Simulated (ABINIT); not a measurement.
# Excitons of CdTe (F-43m) on ever denser meshes, part 2 of 3

Aim: the absorption spectrum of CdTe (F-43m) with electron-hole interaction, and what each part of the kernel does.

ABINIT 10.8.3; PBE and many-body steps on it, plane waves. Known limits of the many-body steps: not at the basis limit; mesh may overstate the screening; no spin-orbit coupling; coarse k mesh; bindings not settled in the k mesh.

So far. Step 4 (Self-energy, 4×4×4 mesh, 176 bands, screening to 163.3 …): The gap on the mesh goes from 0.77 eV to 1.54 eV, a correction of +0.77 eV. Step 5 (Excitons): The lowest state lies at 1.445 eV, 0.093 eV under the direct gap.

## (6) Model screening

Level of this step: Bethe-Salpeter equation on PBE with a scissors shift, plane waves, norm-conserving pseudopotentials (ABINIT).

Contents of run.abi:

```
acell 3*1.0 Angstrom
rprim 
  0.000000000000 3.240000000000 3.240000000000
  3.240000000000 0.000000000000 3.240000000000
  3.240000000000 3.240000000000 0.000000000000
ntypat 2
znucl 48 52
natom 2
typat 1 2
xred 
  0.000000000000 0.000000000000 0.000000000000
  0.250000000000 0.250000000000 0.250000000000
pp_dirpath "pseudos"
pseudos "Cd.upf, Te.upf"
ecut 47
ngkpt 4 4 4
nshiftk 1
shiftk 0 0 0
kptopt 1
chksymbreak 0
istwfk *1
occopt 1
irdwfk 1
optdriver 99
bs_calctype 1
mbpt_sciss 0.768 eV
bs_loband 20
nband 23
bs_exchange_term 1
bs_coulomb_term 21
bs_coupling 0
bs_algorithm 1
bs_freq_mesh 0 5 0.05 eV
zcut 0.1 eV
ecuteps 3
ecutwfn 23.5
inclvkb 2
mdf_epsinf 25.82
irdden 1
indata_prefix "in"
outdata_prefix "out"
tmpdata_prefix "tmp"
```

Started as:

```sh
$ OMP_NUM_THREADS=1 mpirun -n 4 abinit run.abi > log
```

Numbers of over 12 decimals in the logs are rounded to 6 here.

What it wrote:

```text
.Version 10.8.3 of ABINIT. v10.8.2 released Aug 2026.

 Symmetries : space group F-4 3 m (#216); Bravais cF (face-center cubic)
[... echo of the input left out ...]
== DATASET  1 ==================================================================
-   mpi_nproc: 4, omp_nthreads: 1 (-1 if OMP is not activated)

--- !DatasetInfo
iteration_state: {dtset: 1, }
dimensions: {natom: 2, nkpt: 8, mband: 23, nsppol: 1, nspinor: 1, nspden: 1, mpw: 2525, }
cutoff_energies: {ecut:  23.5, pawecutdg:  -1.0, }
electrons: {nelect:   4.40000000E+01, charge:   0.00000000E+00, occopt:   1.00000000E+00, tsmear:   1.00000000E-02, }

 Exciton: Calculation of dielectric properties by solving the Bethe-Salpeter equation
 in frequency domain and reciprocal space on a transitions basis set.
 Based on a program developed by L. Reining, V. Olevano, F. Sottile,
 S. Albrecht, and G. Onida. Incorporated in ABINIT by M. Giantomassi.

.Using double precision arithmetic ; gwpc =  8

[... cell and pseudopotentials left out ...]
--------------------------------------------------------------------------------

 ==== K-mesh for the wavefunctions ====
 Number of points in the irreducible wedge :     8
[... list of points left out ...]
 Together with 24 symmetry operations and time-reversal symmetry
 yields    64 points in the full Brillouin Zone.

 ==== Q-mesh for the screening function ====
 Number of points in the irreducible wedge :     8
[... list of points left out ...]
 Together with 24 symmetry operations and time-reversal symmetry
 yields    64 points in the full Brillouin Zone.

 vcoul_init : cutoff-mode = AUXILIARY_FUNCTION
 q-points for optical limit:   1
     1)      0.000010    0.000020    0.000030
 setmesh: FFT mesh size selected  =    25x   25x   25
[...]
q = (  0.974460  0.974460  0.000000) [r.l.u.]
 Number of electrons calculated from density =   43.9149; Expected =   44.0000
 average of density, n =  0.095664
 r_s =    1.3564
 omega_plasma =   29.8353 [eV]

. Writing resonant excitonic Hamiltonian on file out_BSR; file size=   0.00 [Gb].
 Direct diagonalization of the resonant excitonic Hamiltonian, Matrix size= 192
. Using LAPACK sequential version.
 Excitonic eigenvalues in eV up to n=   32
   1.45237   1.45238   1.45238   3.08501   3.08562   3.08563   3.09703   3.09733
   3.09734   3.10302   3.10302   3.10315   3.10316   3.10316   3.10497   3.10498
   3.10499   3.11294   3.11295   3.27565   3.27600   3.27606   3.27690   3.27700
   3.27759   3.28159   3.28164   4.62479   4.62492   4.62561   4.62675   4.62883

 First excitonic eigenvalue=    1.45 [eV]
 Last  excitonic eigenvalue=    9.27 [eV]

 GW  direct gap       1.54  0.00 [eV]
 EXC direct gap       1.45  0.00 [eV]
 EXC binding energy   0.09  0.00 [eV]

 Excitonic eigenvalues up to the GW energy gap [eV]
  1 (  1.45  0.00)
  2 (  1.45  0.00)
  3 (  1.45  0.00)

 Macroscopic dielectric function:
 omega [eV] <KS_RPA_nlf>  <GW_RPA_nlf>  <BSE>
   0.0000  24.1528   0.0000  14.8566   0.0000  15.6900   0.0000
   0.0500  24.2165   0.2736  14.8660   0.0381  15.7013   0.0461
   0.1000  24.4104   0.5603  14.8942   0.0766  15.7354   0.0928
[...]
0.4000  29.3363   3.8434  15.4930   0.3449  16.4649   0.4247
   0.4500  31.1979   5.1836  15.6758   0.4019  16.6899   0.4973

 Writing KS-RPA macroscopic dielectric function without local fields to file: out_RPA_NLF_MDF
 Writing GW-RPA macroscopic dielectric function without local fields to file: out_GW_NLF_MDF
 Writing EXC Macroscopic dielectric function to file: out_EXC_MDF

== END DATASET(S) ==============================================================
================================================================================

 -outvars: echo values of variables after computation  --------
           etotal      0.0000000000E+00
            nband          23
             nkpt           8
          spgroup         216
 [... the other variables as echoed above ...]

 Calculation completed.
```

The job ended after 5 s (4 MPI ranks of Arm Neoverse V1, shared host; peak memory 0.48 GiB; 20 s of CPU time).

Numbers from this step:

- direct gap of the transition levels: 1.538 eV
- transitions in the window: 192
- first strong exciton (over a fiftieth of the strongest listed): 1.452 eV
- lowest state: 1.452 eV
- binding of the lowest state below the direct gap: 0.08563 eV
- Coulomb term of one mesh cell: 0.09701 eV

The binding is 0.88 times the screened Coulomb term of one mesh cell (0.10 eV), so it is not shown settled.

The lowest state lies at 1.452 eV, 0.086 eV under the direct gap.

The ε₂ has structure finer than the step of the table below, so its rows give means over 0.2 eV, whole bins alone (the curve runs from 0 to 5 eV). Peaks (eV: height): BSE 1.45: 64.2, 3.10: 43.9, 4.65: 21.4; no electron-hole interaction 1.55: 61.4, 3.20: 41.2, 4.75: 23.9; Kohn-Sham, no shift 0.75: 59.5, 2.45: 39.6, 3.95: 23.4, 4.35: 33.5.

Mean over the three Cartesian directions of q; broadening 0.1 eV; transition window only. Limits: finite bands, cutoff and mesh; no spin-orbit coupling; exciton not shown settled in the k mesh. The ε₂ by photon energy; means over each step:

| photon energy (eV) | BSE | no electron-hole interaction | Kohn-Sham, no shift |
| --- | --- | --- | --- |
| 0.2 | 0.192 | 0.158 | 1.29 |
| 0.4 | 0.430 | 0.349 | 4.16 |
| 0.6 | 0.790 | 0.623 | 18.9 |
| 0.8 | 1.46 | 1.10 | 46.7 |
| 1.0 | 3.14 | 2.15 | 11.5 |
| 1.2 | 9.96 | 5.47 | 3.55 |
| 1.4 | 45.4 | 25.5 | 1.93 |
| 1.6 | 24.3 | 42.5 | 1.55 |
| 1.8 | 5.58 | 9.19 | 1.78 |
| 2.0 | 2.56 | 3.26 | 2.98 |
| 2.2 | 1.79 | 1.93 | 8.72 |
| 2.4 | 1.79 | 1.64 | 32.5 |
| 2.6 | 2.58 | 1.96 | 24.4 |
| 2.8 | 6.04 | 3.44 | 6.99 |
| 3.0 | 26.9 | 11.3 | 2.68 |
| 3.2 | 29.9 | 34.3 | 1.79 |
| 3.4 | 11.2 | 21.3 | 1.80 |
| 3.6 | 3.38 | 5.72 | 2.82 |
| 3.8 | 1.92 | 2.47 | 8.88 |
| 4.0 | 1.65 | 1.78 | 20.7 |
| 4.2 | 2.09 | 1.90 | 16.9 |
| 4.4 | 4.67 | 3.22 | 25.6 |
| 4.6 | 16.7 | 11.3 | 7.60 |
| 4.8 | 14.8 | 19.9 | 2.77 |

## (7) Empty states on the mesh, 6×6×6 mesh, 34 bands

This step: DFT, PBE, plane waves, norm-conserving pseudopotentials.

Contents of run.abi:

```
acell 3*1.0 Angstrom
rprim 
  0.000000000000 3.240000000000 3.240000000000
  3.240000000000 0.000000000000 3.240000000000
  3.240000000000 3.240000000000 0.000000000000
ntypat 2
znucl 48 52
natom 2
typat 1 2
xred 
  0.000000000000 0.000000000000 0.000000000000
  0.250000000000 0.250000000000 0.250000000000
pp_dirpath "pseudos"
pseudos "Cd.upf, Te.upf"
ecut 47
ngkpt 6 6 6
nshiftk 1
shiftk 0 0 0
kptopt 1
chksymbreak 0
iscf -2
irdden 1
istwfk *1
nband 34
nbdbuf 4
tolwfr 1e-09
nstep 60
prtvol 0
indata_prefix "in"
outdata_prefix "out"
tmpdata_prefix "tmp"
```

What it wrote:

```text
.Version 10.8.3 of ABINIT. v10.8.2 released Aug 2026.

 Symmetries : space group F-4 3 m (#216); Bravais cF (face-center cubic)
[... echo of the input left out ...]
== DATASET  1 ==================================================================
-   mpi_nproc: 4, omp_nthreads: 1 (-1 if OMP is not activated)

--- !DatasetInfo
iteration_state: {dtset: 1, }
dimensions: {natom: 2, nkpt: 16, mband: 34, nsppol: 1, nspinor: 1, nspden: 1, mpw: 7120, }
cutoff_energies: {ecut:  47.0, pawecutdg:  -1.0, }
[...]
-0.10626   -0.09670   -0.09670    0.19822    0.19822    0.19822    0.22653    0.36807
   0.36807    0.36807    0.47246    0.54635    0.54635    0.56860    0.56860    0.56860
   0.65918    0.89603
 prteigrs : prtvol=0 or 1, do not print more k-points.

== END DATASET(S) ==============================================================
================================================================================

 -outvars: echo values of variables after computation  --------
            nband          34
             nkpt          16
          spgroup         216
 [... the other variables as echoed above ...]

 Calculation completed.
```

Elapsed: 23 s, on 4 MPI ranks; peak memory 0.35 GiB.

Numbers from this step:

```
gap                                                           : 0.7704 eV
k of the valence top                                          : 0, 0, 0
k of the conduction bottom                                    : 0, 0, 0
least direct gap                                              : 0.7704 eV
k points computed                                             : 16
lowest point of the top converged band, above the valence top : 9.780 eV
```

On this mesh the gap is 0.770 eV.

## (8) k mesh (6×6×6)

This step: Bethe-Salpeter equation on PBE with a scissors shift, plane waves, norm-conserving pseudopotentials.

run.abi: that of step 7 with these lines changed.

```diff
@@ -20,10 +20,21 @@
 chksymbreak 0
-iscf -2
+istwfk *1
+occopt 1
+irdwfk 1
+optdriver 99
+bs_calctype 1
+mbpt_sciss 0.768 eV
+bs_loband 20
+nband 23
+bs_exchange_term 1
+bs_coulomb_term 21
+bs_coupling 0
+bs_algorithm 1
+bs_freq_mesh 0 5 0.05 eV
+zcut 0.1 eV
+ecuteps 3
+ecutwfn 23.5
+inclvkb 2
+mdf_epsinf 25.82
 irdden 1
-istwfk *1
-nband 34
-nbdbuf 4
-tolwfr 1e-09
-nstep 60
-prtvol 0
 indata_prefix "in"
```

What it wrote:

```text
.Version 10.8.3 of ABINIT. v10.8.2 released Aug 2026.

 Symmetries : space group F-4 3 m (#216); Bravais cF (face-center cubic)
[... echo of the input left out ...]
== DATASET  1 ==================================================================
-   mpi_nproc: 4, omp_nthreads: 1 (-1 if OMP is not activated)

--- !DatasetInfo
iteration_state: {dtset: 1, }
dimensions: {natom: 2, nkpt: 16, mband: 23, nsppol: 1, nspinor: 1, nspden: 1, mpw: 2529, }
cutoff_energies: {ecut:  23.5, pawecutdg:  -1.0, }
electrons: {nelect:   4.40000000E+01, charge:   0.00000000E+00, occopt:   1.00000000E+00, tsmear:   1.00000000E-02, }

 Exciton: Calculation of dielectric properties by solving the Bethe-Salpeter equation
 in frequency domain and reciprocal space on a transitions basis set.
 Based on a program developed by L. Reining, V. Olevano, F. Sottile,
 S. Albrecht, and G. Onida. Incorporated in ABINIT by M. Giantomassi.

.Using double precision arithmetic ; gwpc =  8

[... cell and pseudopotentials left out ...]
--------------------------------------------------------------------------------

 ==== K-mesh for the wavefunctions ====
 Number of points in the irreducible wedge :    16
[... list of points left out ...]
 Together with 24 symmetry operations and time-reversal symmetry
 yields   216 points in the full Brillouin Zone.

 ==== Q-mesh for the screening function ====
 Number of points in the irreducible wedge :    16
[... list of points left out ...]
 Together with 24 symmetry operations and time-reversal symmetry
 yields   216 points in the full Brillouin Zone.

 vcoul_init : cutoff-mode = AUXILIARY_FUNCTION
 q-points for optical limit:   1
     1)      0.000010    0.000020    0.000030
 setmesh: FFT mesh size selected  =    25x   25x   25
[...]
q = (  0.974460  0.974460  0.000000) [r.l.u.]
 Number of electrons calculated from density =   43.9145; Expected =   44.0000
 average of density, n =  0.095664
 r_s =    1.3564
 omega_plasma =   29.8352 [eV]

. Writing resonant excitonic Hamiltonian on file out_BSR; file size=   0.00 [Gb].
 Direct diagonalization of the resonant excitonic Hamiltonian, Matrix size= 648
. Using LAPACK sequential version.
 Excitonic eigenvalues in eV up to n=   32
   1.47604   1.47605   1.47605   2.78309   2.78312   2.78312   2.79030   2.79031
   2.79031   2.79338   2.79338   2.79429   2.79429   2.79429   2.79553   2.79553
   2.79553   2.79655   2.79655   3.24061   3.24110   3.24111   3.24305   3.24359
   3.24359   3.24656   3.24656   3.24748   3.24748   3.24748   3.24750   3.24750

 First excitonic eigenvalue=    1.48 [eV]
 Last  excitonic eigenvalue=    8.81 [eV]

 GW  direct gap       1.54  0.00 [eV]
 EXC direct gap       1.48  0.00 [eV]
 EXC binding energy   0.06  0.00 [eV]

 Excitonic eigenvalues up to the GW energy gap [eV]
  1 (  1.48  0.00)
  2 (  1.48  0.00)
  3 (  1.48  0.00)

 Macroscopic dielectric function:
 omega [eV] <KS_RPA_nlf>  <GW_RPA_nlf>  <BSE>
   0.0000  11.3248   0.0000   7.8823   0.0000   8.1617   0.0000
   0.0500  11.3447   0.0852   7.8856   0.0132   8.1654   0.0152
   0.1000  11.4053   0.1744   7.8953   0.0265   8.1767   0.0306
[...]
0.4000  12.9287   1.1740   8.1019   0.1180   8.4155   0.1374
   0.4500  13.4989   1.5761   8.1645   0.1370   8.4883   0.1600

 Writing KS-RPA macroscopic dielectric function without local fields to file: out_RPA_NLF_MDF
 Writing GW-RPA macroscopic dielectric function without local fields to file: out_GW_NLF_MDF
 Writing EXC Macroscopic dielectric function to file: out_EXC_MDF

== END DATASET(S) ==============================================================
================================================================================

 -outvars: echo values of variables after computation  --------
           etotal      0.0000000000E+00
            nband          23
             nkpt          16
          spgroup         216
 [... the other variables as echoed above ...]

 Calculation completed.
```

The job ended after 16 s (4 MPI ranks; peak memory 0.71 GiB).

This step gave:

```yaml
direct_gap_of_the_transition_levels: 1.538 eV
transitions_in_the_window: 648
first_strong_exciton_over_a_fiftieth_of_the_strongest_listed: 1.476 eV
lowest_state: 1.476 eV
binding_of_the_lowest_state_below_the_direct_gap: 0.06196 eV
coulomb_term_of_one_mesh_cell: 0.06467 eV
```

The binding is 0.96 times the screened Coulomb term of one mesh cell (0.06 eV), so it is not shown settled.

The lowest state lies at 1.476 eV, 0.062 eV under the direct gap.

The window of bands is narrower than in the first exciton run, so this row is not like for like with it.

## (9) Empty states on the mesh, 8×8×8 mesh, 34 bands

This step: DFT, PBE, plane waves, norm-conserving pseudopotentials.

Contents of run.abi:

```
acell 3*1.0 Angstrom
rprim 
  0.000000000000 3.240000000000 3.240000000000
  3.240000000000 0.000000000000 3.240000000000
  3.240000000000 3.240000000000 0.000000000000
ntypat 2
znucl 48 52
natom 2
typat 1 2
xred 
  0.000000000000 0.000000000000 0.000000000000
  0.250000000000 0.250000000000 0.250000000000
pp_dirpath "pseudos"
pseudos "Cd.upf, Te.upf"
ecut 47
ngkpt 8 8 8
nshiftk 1
shiftk 0 0 0
kptopt 1
chksymbreak 0
iscf -2
irdden 1
istwfk *1
nband 34
nbdbuf 4
tolwfr 1e-09
nstep 60
prtvol 0
indata_prefix "in"
outdata_prefix "out"
tmpdata_prefix "tmp"
```

What it wrote:

```text
.Version 10.8.3 of ABINIT. v10.8.2 released Aug 2026.

 Symmetries : space group F-4 3 m (#216); Bravais cF (face-center cubic)
[... echo of the input left out ...]
== DATASET  1 ==================================================================
-   mpi_nproc: 4, omp_nthreads: 1 (-1 if OMP is not activated)

--- !DatasetInfo
iteration_state: {dtset: 1, }
dimensions: {natom: 2, nkpt: 29, mband: 34, nsppol: 1, nspinor: 1, nspden: 1, mpw: 7120, }
cutoff_energies: {ecut:  47.0, pawecutdg:  -1.0, }
[...]
-0.10626   -0.09670   -0.09670    0.19822    0.19822    0.19822    0.22653    0.36807
   0.36807    0.36807    0.47246    0.54635    0.54635    0.56860    0.56860    0.56860
   0.65918    0.89603
 prteigrs : prtvol=0 or 1, do not print more k-points.

== END DATASET(S) ==============================================================
================================================================================

 -outvars: echo values of variables after computation  --------
            nband          34
             nkpt          29
          spgroup         216
 [... the other variables as echoed above ...]

 Calculation completed.
```

It took 43 s on 4 MPI ranks; peak memory 0.4 GiB; 2.8 min of CPU time.

Numbers from this step:

* gap: 0.7704 eV
* k of the valence top: 0, 0, 0
* k of the conduction bottom: 0, 0, 0
* least direct gap: 0.7704 eV
* k points computed: 29
* lowest point of the top converged band, above the valence top: 9.684 eV

On this mesh the gap is 0.770 eV.

## (10) k mesh (8×8×8)

This step: Bethe-Salpeter equation on PBE with a scissors shift, plane waves, norm-conserving pseudopotentials.

run.abi: that of step 9 with these lines changed.

```diff
@@ -20,10 +20,21 @@
 chksymbreak 0
-iscf -2
+istwfk *1
+occopt 1
+irdwfk 1
+optdriver 99
+bs_calctype 1
+mbpt_sciss 0.768 eV
+bs_loband 20
+nband 23
+bs_exchange_term 1
+bs_coulomb_term 21
+bs_coupling 0
+bs_algorithm 1
+bs_freq_mesh 0 5 0.05 eV
+zcut 0.1 eV
+ecuteps 3
+ecutwfn 23.5
+inclvkb 2
+mdf_epsinf 25.82
 irdden 1
-istwfk *1
-nband 34
-nbdbuf 4
-tolwfr 1e-09
-nstep 60
-prtvol 0
 indata_prefix "in"
```

What it wrote:

```text
.Version 10.8.3 of ABINIT. v10.8.2 released Aug 2026.

 Symmetries : space group F-4 3 m (#216); Bravais cF (face-center cubic)
[... echo of the input left out ...]
== DATASET  1 ==================================================================
-   mpi_nproc: 4, omp_nthreads: 1 (-1 if OMP is not activated)

--- !DatasetInfo
iteration_state: {dtset: 1, }
dimensions: {natom: 2, nkpt: 29, mband: 23, nsppol: 1, nspinor: 1, nspden: 1, mpw: 2533, }
cutoff_energies: {ecut:  23.5, pawecutdg:  -1.0, }
[...]
Writing KS-RPA macroscopic dielectric function without local fields to file: out_RPA_NLF_MDF
 Writing GW-RPA macroscopic dielectric function without local fields to file: out_GW_NLF_MDF
 Writing EXC Macroscopic dielectric function to file: out_EXC_MDF

== END DATASET(S) ==============================================================
================================================================================

 -outvars: echo values of variables after computation  --------
           etotal      0.0000000000E+00
            nband          23
             nkpt          29
          spgroup         216
 [... the other variables as echoed above ...]

 Calculation completed.
```

Elapsed: 76 s, on 4 MPI ranks; peak memory 1.1 GiB; 5 min of CPU time.

This step gave:

* direct gap of the transition levels: 1.538 eV
* transitions in the window: 1536
* first strong exciton (over a fiftieth of the strongest listed): 1.490 eV
* lowest state: 1.490 eV
* binding of the lowest state below the direct gap: 0.04752 eV
* Coulomb term of one mesh cell: 0.04850 eV

The binding is 0.98 times the screened Coulomb term of one mesh cell (0.05 eV), so it is not shown settled.

The lowest state lies at 1.490 eV, 0.048 eV under the direct gap.

The window of bands is narrower than in the first exciton run, so this row is not like for like with it.

## (11) Empty states on the mesh, 10×10×10 mesh, 34 bands

This step: DFT, PBE, plane waves, norm-conserving pseudopotentials.

Contents of run.abi:

```
acell 3*1.0 Angstrom
rprim 
  0.000000000000 3.240000000000 3.240000000000
  3.240000000000 0.000000000000 3.240000000000
  3.240000000000 3.240000000000 0.000000000000
ntypat 2
znucl 48 52
natom 2
typat 1 2
xred 
  0.000000000000 0.000000000000 0.000000000000
  0.250000000000 0.250000000000 0.250000000000
pp_dirpath "pseudos"
pseudos "Cd.upf, Te.upf"
ecut 47
ngkpt 10 10 10
nshiftk 1
shiftk 0 0 0
kptopt 1
chksymbreak 0
iscf -2
irdden 1
istwfk *1
nband 34
nbdbuf 4
tolwfr 1e-09
nstep 60
prtvol 0
indata_prefix "in"
outdata_prefix "out"
tmpdata_prefix "tmp"
```

What it wrote:

```text
.Version 10.8.3 of ABINIT. v10.8.2 released Aug 2026.

 Symmetries : space group F-4 3 m (#216); Bravais cF (face-center cubic)
[... echo of the input left out ...]
== DATASET  1 ==================================================================
-   mpi_nproc: 4, omp_nthreads: 1 (-1 if OMP is not activated)

--- !DatasetInfo
iteration_state: {dtset: 1, }
dimensions: {natom: 2, nkpt: 47, mband: 34, nsppol: 1, nspinor: 1, nspden: 1, mpw: 7120, }
cutoff_energies: {ecut:  47.0, pawecutdg:  -1.0, }
[...]
-0.10626   -0.09670   -0.09670    0.19822    0.19822    0.19822    0.22653    0.36807
   0.36807    0.36807    0.47246    0.54635    0.54635    0.56860    0.56860    0.56860
   0.65918    0.89603
 prteigrs : prtvol=0 or 1, do not print more k-points.

== END DATASET(S) ==============================================================
================================================================================

 -outvars: echo values of variables after computation  --------
            nband          34
             nkpt          47
          spgroup         216
 [... the other variables as echoed above ...]

 Calculation completed.
```

Wall time 62 s (4 MPI ranks); peak memory 0.46 GiB; 4.1 min of CPU time.

Numbers from this step:

| Quantity | Value |
| --- | --- |
| gap | 0.7704 eV |
| k of the valence top | 0, 0, 0 |
| k of the conduction bottom | 0, 0, 0 |
| least direct gap | 0.7704 eV |
| k points computed | 47 |
| lowest point of the top converged band, above the valence top | 9.755 eV |

On this mesh the gap is 0.770 eV.

(Continued in part 3 of 3.)

[Paths, hosts, dates, memory and timing lines, banners, echoed tables and standing remarks are left out of the program output.]

[Logs are printed without paths, hosts, clocks, repeated set-up lines and the standing remarks that a program may print on its own settings, such as how far it seeks lower states.]

[Runs of the session that timed out or met a known fault of the program may be left out.]

[Hosts, paths, dates, database ids (printed as entryN), source tags and the programs' standing remarks are cut or masked in the printed files.]

[G0W0 gaps are taken among the corrected bands and points alone; a level outside them can change the order at an edge.]

[Where the unnamed code stands beside ABINIT at settings called matched, ABINIT's density can come from a denser mesh and the files from another edition; pairs whose starting gaps differed by over 0.03 eV were left out, so agreement reads better than it is.]
